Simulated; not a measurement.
# Sensitivity of the G0W0 gap of Cs2HgSe2 (Pbam)

A base run on Cs2HgSe2 (Pbam), then changed inputs.

Method: G0W0 on PBE, plane waves, PAW; PAW set soft_1, in the unnamed code.

## (1) The starting structure

Symmetry: Pbam, No. 55, orthorhombic system. Conventional cell: a = 8.185 Å, b = 10.330 Å, c = 4.711 Å, α = 90.00°, β = 90.00°, γ = 90.00°. Nearest to Cs lie 6 Se at 3.66 to 3.72 Å and 1 Cs at 3.87 Å. Hg has 2 Se at 2.41 Å nearest. Se has 1 Hg at 2.41 Å and 6 Cs at 3.66 to 3.72 Å nearest. Farther neighbours and most contacts between anions are not listed.

The cell and positions come from the Crystallography Open Database and are kept as given unless a step says otherwise. Spin-orbit coupling is left out unless a step names it.

## (2) The base run: 2×2×2 mesh, 904 empty bands, screening to 100 eV, PAW set soft_1 files

G0W0 replaces the xc potential by the self-energy, built once from these orbitals. Only a window of levels is corrected, while the sums run over the empty bands that the input names. This step takes PAW set soft_1 files.

Contents of input.yaml:

```yaml
crystal:
  lattice:
    - [8.1849, 0.0, 0.0]
    - [0.0, 10.3302, 0.0]
    - [0.0, 0.0, 4.7112]
  atoms:
    - { symbol: Cs, position: [0.39222, 0.83311, 0.5] }
    - { symbol: Cs, position: [0.60778, 0.16689, 0.5] }
    - { symbol: Cs, position: [0.89222, 0.66689, 0.5] }
    - { symbol: Cs, position: [0.10778, 0.33311, 0.5] }
    - { symbol: Hg, position: [0.5, 0.5, 0.0] }
    - { symbol: Hg, position: [0.0, 0.0, 0.0] }
    - { symbol: Se, position: [0.23025, 0.59445, 0.0] }
    - { symbol: Se, position: [0.76975, 0.40555, 0.0] }
    - { symbol: Se, position: [0.73025, 0.90555, 0.0] }
    - { symbol: Se, position: [0.26975, 0.09445, 0.0] }
kpoints:
  mp_grid: { grid: [2, 2, 2] }
hamiltonian:
  xc: pbe
  pseudopotentials: { kind: paw, paw: { folder: soft_1 } }
scf:
  occupations: { method: fixed }
gw:
  n_empty_bands: 904
  ecut_chi: 100
  qp_bands: [v3, c3]
  qp_kpoints: band_edges
  screening: { model: contour_deformation }
```

On the command line:

```sh
> dft run input.yaml --threads 2 --pin off --max-ram 92160MiB --backend cuda --events-out ev --progress --plain --runs-dir out --devices 1 --max-vram 13GiB
```

Numbers of over 12 decimals in the logs are rounded to 6 here.

What it wrote:

```text
GPUs: using 1 of 1 available (devices: 1).
Engine: dft, x86_64-unknown-linux-gnu
Pseudopotentials: kind: paw
Pseudopotential: Cs, paw, valence charge 9, recommended cutoff 420 eV (normal), soft_1/Cs.paw
Pseudopotential: Hg, paw, valence charge 20, recommended cutoff 420 eV (normal), soft_1/Hg.paw
Pseudopotential: Se, paw, valence charge 16, recommended cutoff 420 eV (normal), soft_1/Se.paw
Functional definition: PBE
  parameter kappa = 0.804
  parameter beta = 0.066725
  exchange = pbe_x(kappa = kappa, mu = beta*pi^2/3)
  correlation = pbe_c(beta = beta)
device memory: the entry about to start is reckoned to put 3.5 GiB on a device that reports 41.9 GiB free (of which the cap on the GPU budget leaves the run 13.0 GiB)
GPU FFT provider: cuFFT
GPU libraries: cuBLAS 13.8.2, cuFFT 12.4.0, cuSOLVER 12.3.4
Crystal: 10 atoms, lattice volume = 398.340 Å³
Basis set: ecut = 420 eV, 7743 PW (Γ)
Bands: 84, of which v1, the nominal top of the filled ones, is band 70 counted from 1 (69 counted from 0)
Symmetry: 8 space group operations
Space group: Pbam (ITA 55), of the structure as read, at distance tolerance 7.4e-5 Å
k-points: 8
Non-local potential: Cs, projectors of the file, l = 0: 3, l = 1: 2, l = 2: 2, l = 3: 2
Non-local potential: Hg, projectors of the file, l = 0: 3, l = 1: 2, l = 2: 2, l = 3: 1
Non-local potential: Se, projectors of the file, l = 0: 2, l = 1: 2, l = 2: 3, l = 3: 1
PAW form: soft (Blöchl's): semilocal exchange-correlation on the pseudo side does not see the compensation charge
PAW one-centre angular grid: Cs, 194 points (default); XC on 64 Gauss nodes
PAW one-centre angular grid: Hg, 590 points (default); XC on 64 Gauss nodes
PAW one-centre angular grid: Se, 590 points (default); XC on 64 Gauss nodes
Initial density: superposition of atomic densities (chi_scale 0.1, normalization cell, long waves kept (reshape's long-wave potential 0.00 eV rms))
Initial wavefunctions: pseudopotential atomic-orbital guess
GPU buffer pool allocated for 138240 grid points (all kernels)
GPU transforms: local potential and band sums: pruned to the plane-wave sphere, on 60×72×32
Functional: x = pbe(κ = 0.804, μ = 0.219515), c = pbe(β = 0.066725)
SCF iter   1: F=—  HF=-72205.524115 eV  |F-HF|=—  |Δ(HF+E_count)|=         —  Δρ=4.02e-2  dr2=1.60e1  ethr=3.10e-3  ⟨swp⟩=4.5  Hψ=2039  notcnv=0  defer=82
preconditioner: auto → Resta (q_TF=auto, 2.292 Å⁻¹)  ε∞=3.9  [insulator: Δε(μ)=1.864 eV  Ē_g=9.449 eV  n_scr=76 (ndim 8)  ℏωp=16.2 eV  f_vac=0.021  ε∞_Penn≈3.9]
SCF iter   2: F=—  HF=-72201.080603 eV  |F-HF|=—  |Δ(HF+E_count)|=    4.44e0  Δρ=1.74e-2  dr2=2.88e0  ethr=3.10e-3  ⟨swp⟩=3.0  Hψ=1291  notcnv=0  defer=83
[...]
NSCF: frozen V_eff on 8 k-points
[...]
device memory: the entry about to start is reckoned to put 6.7 GiB on a device that reports 41.9 GiB free (of which the cap on the GPU budget leaves the run 13.0 GiB)
NSCF: frozen V_eff on 8 k-points
G₀W₀ screening: q 1/8
[... further progress lines ...]
SCF converged after 10 iterations
Free energy (F): -72199.821821 eV
Harris-Foulkes:  -72199.821821 eV  (|F-HF|=1.56e-8)
Internal energy: -72199.821821 eV  (E = F + TS)
E sigma→0 (E₀):  -72199.821821 eV
Fermi energy:    5.189591 eV
--- Per-component energies (eV) ---
  E_band       = -2929.664330
  E_kinetic    = 2174.996887
  E_local      = -22305.966395  (includes V_loc(G=0)·N_el)
  E_nonlocal   = -1162.263395
  E_hartree    = 10736.487843
  E_xc         = -1484.191039
  E_vxc        = -1417.353378  (∫ρ·V_xc dr)
  E_paw        = -48675.725778  (= ΣΔE_a)
  E_vpaw       = -1692.053708  (= ΣTr[D̂ρ^β])
  E_aug_tail   = -0.000543  (compensation charges beyond the density's cutoff)
  E_ewald      = -11483.159401
  E_smearing   = -0.000000  (= −TS)
  E_closure    = -0.000000  (closes the sum)
  Σ components = -72199.821821   (vs F -72199.821821, Δ=0.00e0)
--- Band table (eV; the first three rows and the last of 8) ---
  k-point 0: bands = [... 66 lower, 4.8476, 5.0046, 5.1275, 5.1627, 7.1886, 8.0391, 8.3098, 8.8803, ... 10 higher]
  k-point 1: bands = [... 66 lower, 4.4876, 4.6092, 4.6477, 4.8847, 7.9787, 8.0120, 8.0447, 8.1821, ... 10 higher]
  k-point 2: bands = [... 66 lower, 4.6769, 4.6769, 5.1537, 5.1537, 7.6613, 7.6613, 8.6382, 8.6382, ... 10 higher]
  k-point 7: bands = [... 66 lower, 4.5122, 4.5122, 5.0915, 5.0915, 7.5756, 7.5756, 8.3619, 8.3619, ... 10 higher]
--- G₀W₀: contour deformation, 7 samples at zero and on the imaginary axis and 1 off it, 8 q-points, 904 empty bands' worth ---
  eigenvalues of the whole cell's RPA ε∞ on this k-mesh (on a slab, of 1 + 4πα/V) = 3.6321, 3.6757, 4.6397; static W/v taken at q = 0 is 0.255629
  gw.qp_kpoints: band_edges: 8 of 8 stored k-points solved, in 1 pass; an edge of the gap read off the rows below is read off those points alone
    ik  band        ε_KS         Σx   Σc(E_QP)       V_xc       Z   E_QP_lin       E_QP  E_QP is
     0    68      5.0046   -17.5454     2.0715   -14.5410  0.7488     4.0483     4.0716  root
     0    69      5.1275   -17.5842     2.1744   -14.4495  0.7479     4.1423     4.1672  root
     0    70      5.1627   -17.7424     2.1788   -14.6022  0.7484     4.1768     4.2014  root
     0    71      7.1886    -9.4500    -2.9376   -12.8546  0.8016     7.6585     7.6556  root
     0    72      8.0391    -5.1299    -3.1530    -8.5521  0.8071     8.3095     8.3083  root
     0    73      8.3098   -10.6310    -3.2780   -14.5726  0.7837     8.9819     8.9734  root
     1    68      4.6092   -16.9703     2.1306   -13.8632  0.7452     3.6017     3.6328  root
     1    69      4.6477   -17.1496     2.1257   -14.0435  0.7465     3.6369     3.6674  root
[...]
7    70      5.0915   -17.5694     2.0374   -14.6044  0.7502     4.1414     4.1640  root
     7    71      7.5756    -5.0034    -3.0860    -8.3406  0.8075     7.8279     7.8269  root
     7    72      7.5756    -5.0034    -3.0860    -8.3406  0.8075     7.8279     7.8269  root
     7    73      8.3619   -10.3770    -3.3327   -14.3978  0.7856     9.0591     9.0499  root
```

Elapsed: 44 s, on 1 × NVIDIA H100 80GB HBM3 (shared by 6 runs) with 2 threads of AMD EPYC 7R13 (Zen 3), shared host; peak memory 3.6 GiB.

Reading the cycles: dr2 is the Hartree energy of the density residual (eV), the measure of convergence; HF is the Harris–Foulkes estimate of the energy, which meets the free energy F at convergence.

This step gave:

* bands summed: 974
* RPA ε∞ on this mesh (eigenvalues): 3.632, 3.676, 4.640
* plane waves in the screening matrix: 923
* q-points in the mesh: 8
* G0W0 gap on the mesh: 3.420 eV
* k of the valence top: -0.5, 0, 0
* k of the conduction bottom: 0, 0, 0
* starting gap on the mesh: 1.999 eV
* Z at the valence top: 0.7492
* Z at the conduction bottom: 0.8016
* least direct G0W0 gap on the computed points: 3.454 eV

The gap on the mesh goes from 2.00 eV to 3.42 eV, a correction of +1.42 eV. Between the two edge states, bare exchange in place of the xc potential would open the gap by 6.52 eV, and correlation takes back 5.10 eV.

## (3) Variant: larger pair-density box

Changes to input.yaml since step 2:

```diff
@@ -29 +29,2 @@
   screening: { model: contour_deformation }
+  ecutfock_ratio: 2
```

What it wrote:

```text
GPUs: using 1 of 1 available (devices: 1).
[...]
GPU FFT provider: cuFFT
GPU libraries: cuBLAS 13.8.2, cuFFT 12.4.0, cuSOLVER 12.3.4
Crystal: 10 atoms, lattice volume = 398.340 Å³
Basis set: ecut = 420 eV, 7743 PW (Γ)
Bands: 84, of which v1, the nominal top of the filled ones, is band 70 counted from 1 (69 counted from 0)
[... 1 set-up line left out ...]
[...]
k-points: 8
[...]
GPU buffer pool allocated for 138240 grid points (all kernels)
[...]
SCF iter   1: F=—  HF=-72205.524115 eV  |F-HF|=—  |Δ(HF+E_count)|=         —  Δρ=4.02e-2  dr2=1.60e1  ethr=3.10e-3  ⟨swp⟩=4.5  Hψ=2039  notcnv=0  defer=82
[...]
SCF iter  10: F=-72199.821821 eV  HF=-72199.821821 eV  |F-HF|=1.56e-8  |Δ(HF+E_count)|=   3.14e-7  Δρ=1.41e-6  dr2=1.62e-8  ethr=7.14e-11  ⟨swp⟩=14.5  Hψ=3086  notcnv=0
SCF 1 converged in 10 iterations: F = -72199.821821 eV  dr2 = 1.62e-8
[...]
NSCF: frozen V_eff on 8 k-points
[...]
G₀W₀ screening: q 1/8
[... further progress lines ...]
SCF converged after 10 iterations
Free energy (F): -72199.821821 eV
[...]
Internal energy: -72199.821821 eV  (E = F + TS)
E sigma→0 (E₀):  -72199.821821 eV
Fermi energy:    5.189591 eV
[...]
--- Band table (eV; the first three rows and the last of 8) ---
  k-point 0: bands = [... 66 lower, 4.8476, 5.0046, 5.1275, 5.1627, 7.1886, 8.0391, 8.3098, 8.8803, ... 10 higher]
  k-point 1: bands = [... 66 lower, 4.4876, 4.6092, 4.6477, 4.8847, 7.9787, 8.0120, 8.0447, 8.1821, ... 10 higher]
  k-point 2: bands = [... 66 lower, 4.6769, 4.6769, 5.1537, 5.1537, 7.6613, 7.6613, 8.6382, 8.6382, ... 10 higher]
  k-point 7: bands = [... 66 lower, 4.5122, 4.5122, 5.0915, 5.0915, 7.5756, 7.5756, 8.3619, 8.3619, ... 10 higher]
[...]
0    68      5.0046   -17.5454     2.0715   -14.5410  0.7488     4.0483     4.0716  root
     0    69      5.1275   -17.5842     2.1744   -14.4495  0.7479     4.1423     4.1672  root
     0    70      5.1627   -17.7424     2.1788   -14.6022  0.7484     4.1768     4.2014  root
     0    71      7.1886    -9.4500    -2.9376   -12.8546  0.8016     7.6585     7.6556  root
     0    72      8.0391    -5.1299    -3.1530    -8.5521  0.8071     8.3095     8.3083  root
     0    73      8.3098   -10.6310    -3.2780   -14.5726  0.7837     8.9819     8.9734  root
     1    68      4.6092   -16.9703     2.1306   -13.8632  0.7452     3.6017     3.6328  root
     1    69      4.6477   -17.1496     2.1257   -14.0435  0.7465     3.6369     3.6674  root
[...]
7    70      5.0915   -17.5694     2.0374   -14.6044  0.7502     4.1414     4.1640  root
     7    71      7.5756    -5.0034    -3.0860    -8.3406  0.8075     7.8279     7.8269  root
     7    72      7.5756    -5.0034    -3.0860    -8.3406  0.8075     7.8279     7.8269  root
     7    73      8.3619   -10.3770    -3.3327   -14.3978  0.7856     9.0591     9.0499  root
```

Run time: 66 s. Hardware: 1 × NVIDIA H100 80GB HBM3 (shared by 6 runs) with 2 threads; peak memory 3.5 GiB; 1.9 min of CPU time.

The G0W0 gap on the mesh is 3.420 eV.

Against the base:

| setting | base | variant |
| --- | --- | --- |
| ecutfock ratio | - | 2 |

| quantity | variant | base |
| --- | --- | --- |
| starting gap on the mesh | 1.999 | 1.999 |
| G0W0 gap on the mesh | 3.420 | 3.420 |
| least direct G0W0 gap on the computed points | 3.454 | 3.454 |
| Z at the valence top | 0.749 | 0.749 |
| Z at the conduction bottom | 0.802 | 0.802 |

## (4) Variant: other PAW set

This step: G0W0 on PBE, plane waves, PAW.

Changes to input.yaml since step 3:

```diff
@@ -20,3 +20,3 @@
   xc: pbe
-  pseudopotentials: { kind: paw, paw: { folder: soft_1 } }
+  pseudopotentials: { kind: paw, source: jth }
 scf:
@@ -29,2 +29 @@
   screening: { model: contour_deformation }
-  ecutfock_ratio: 2
```

What it wrote:

```text
Warning: <dir> the checks of this Cs dataset prove no rule for summing its radial tables, as where they were carried onto another mesh than they were made on, and Gregory's rule is taken, under which a leading mesh point left out moves its sums only by what lay on the interval it spanned. That does not make them correct, and they differ from Quantum ESPRESSO's on this file; a re-export a fraction of a mesh step off can move them. hamiltonian.pseudopotentials.radial_quadrature: simpson_from_first_knot sums it by `pw.x`'s rule; on a PAW file no value gives `pw.x`'s numbers. What more to know: hamiltonian.pseudopotentials.radial_quadrature, in the input reference
Warning: <dir> the checks of this Hg dataset prove no rule for summing its radial tables, as where they were carried onto another mesh than they were made on, and Gregory's rule is taken, under which a leading mesh point left out moves its sums only by what lay on the interval it spanned. That does not make them correct, and they differ from Quantum ESPRESSO's on this file; a re-export a fraction of a mesh step off can move them. hamiltonian.pseudopotentials.radial_quadrature: simpson_from_first_knot sums it by `pw.x`'s rule; on a PAW file no value gives `pw.x`'s numbers. What more to know: hamiltonian.pseudopotentials.radial_quadrature, in the input reference
[...]
G₀W₀ screening: q 1/8
[... further progress lines ...]
SCF converged after 9 iterations
Free energy (F): -54842.567208 eV
[...]
Internal energy: -54842.567208 eV  (E = F + TS)
E sigma→0 (E₀):  -54842.567208 eV
Fermi energy:    4.380167 eV
[...]
--- Band table (eV; the first three rows and the last of 8) ---
  k-point 0: bands = [... 38 lower, 4.0433, 4.1966, 4.3191, 4.3552, 6.3719, 7.2288, 7.4968, 8.0672, ... 6 higher]
  k-point 1: bands = [... 38 lower, 3.6811, 3.7960, 3.8349, 4.0734, 7.1766, 7.2017, 7.2272, 7.3775, ... 6 higher]
  k-point 2: bands = [... 38 lower, 3.8657, 3.8657, 4.3456, 4.3456, 6.8495, 6.8495, 7.8268, 7.8268, ... 6 higher]
  k-point 7: bands = [... 38 lower, 3.6987, 3.6987, 4.2809, 4.2809, 6.7660, 6.7660, 7.5428, 7.5428, ... 6 higher]
[...]
0    40      4.1966   -17.5423     2.0455   -14.5354  0.7474     3.2099     3.2353  root
     0    41      4.3191   -17.5762     2.1460   -14.4402  0.7465     3.3021     3.3291  root
     0    42      4.3552   -17.7396     2.1501   -14.5972  0.7470     3.3361     3.3629  root
     0    43      6.3719    -9.4386    -2.9522   -12.8363  0.8009     6.8201     6.8174  root
     0    44      7.2288    -5.0632    -3.1438    -8.4842  0.8069     7.5072     7.5059  root
     0    45      7.4968   -10.5967    -3.2821   -14.5297  0.7826     8.1562     8.1477  root
     1    40      3.7960   -16.9578     2.1080   -13.8516  0.7439     2.7640     2.7978  root
     1    41      3.8349   -17.1408     2.1022   -14.0348  0.7452     2.7979     2.8311  root
[...]
7    42      4.2809   -17.5613     2.0083   -14.5967  0.7489     3.3001     3.3246  root
     7    43      6.7660    -4.9540    -3.0806    -8.2913  0.8071     7.0237     7.0227  root
     7    44      6.7660    -4.9540    -3.0806    -8.2913  0.8071     7.0237     7.0227  root
     7    45      7.5428   -10.3240    -3.3321   -14.3383  0.7849     8.2344     8.2250  root
```

Wall time 2.2 min (1 × NVIDIA H100 80GB HBM3 (shared by 6 runs) with 2 threads); peak memory 8.6 GiB.

The G0W0 gap on the mesh is 3.421 eV.

Against the base:

| setting | base | variant |
| --- | --- | --- |
| files | PAW set soft_1 | JTH PAW |

| quantity | variant | base |
| --- | --- | --- |
| starting gap on the mesh | 1.992 | 1.999 |
| G0W0 gap on the mesh | 3.421 | 3.420 |
| least direct G0W0 gap on the computed points | 3.455 | 3.454 |
| Z at the valence top | 0.748 | 0.749 |
| Z at the conduction bottom | 0.801 | 0.802 |

## (5) Outcome

| Item | Value |
| --- | --- |
| base | 3.42 eV, 44 s |
| larger pair-density box | 3.42 eV, 66 s |
| other PAW set | 3.42 eV, 2.2 min |

**Reading.** Larger pair-density box: the gap moves by +0.00 eV. Other PAW set: the gap moves by +0.001 eV and the time by a factor of 3.1 (the plane-wave cutoff goes from 420 to 1200 eV). All runs here use a coarse mesh and modest cutoffs; they test settings and are not final values. The 2×2×2 mesh is coarse for this cell (its supercell is 9 Å along the shortest edge). The RPA ε∞ on it, from the PBE start, is 3.63, 3.68 and 4.64; such meshes misread the long-range screening, most where the gap is narrow. The many-body steps are scalar-relativistic: spin-orbit coupling is not in them.

[Paths, hosts, dates, memory and timing lines, banners, echoed tables and standing remarks are left out of the program output.]

[Logs are printed without paths, hosts, clocks, repeated set-up lines and the standing remarks that a program may print on its own settings, such as how far it seeks lower states.]

[Runs of the session that timed out or met a known fault of the program may be left out.]

[Cells called generated may have been cut or substituted from an entry of the Crystallography Open Database or the Materials Project.]

[Hosts, paths, dates, database ids (printed as entryN), source tags and the programs' standing remarks are cut or masked in the printed files.]
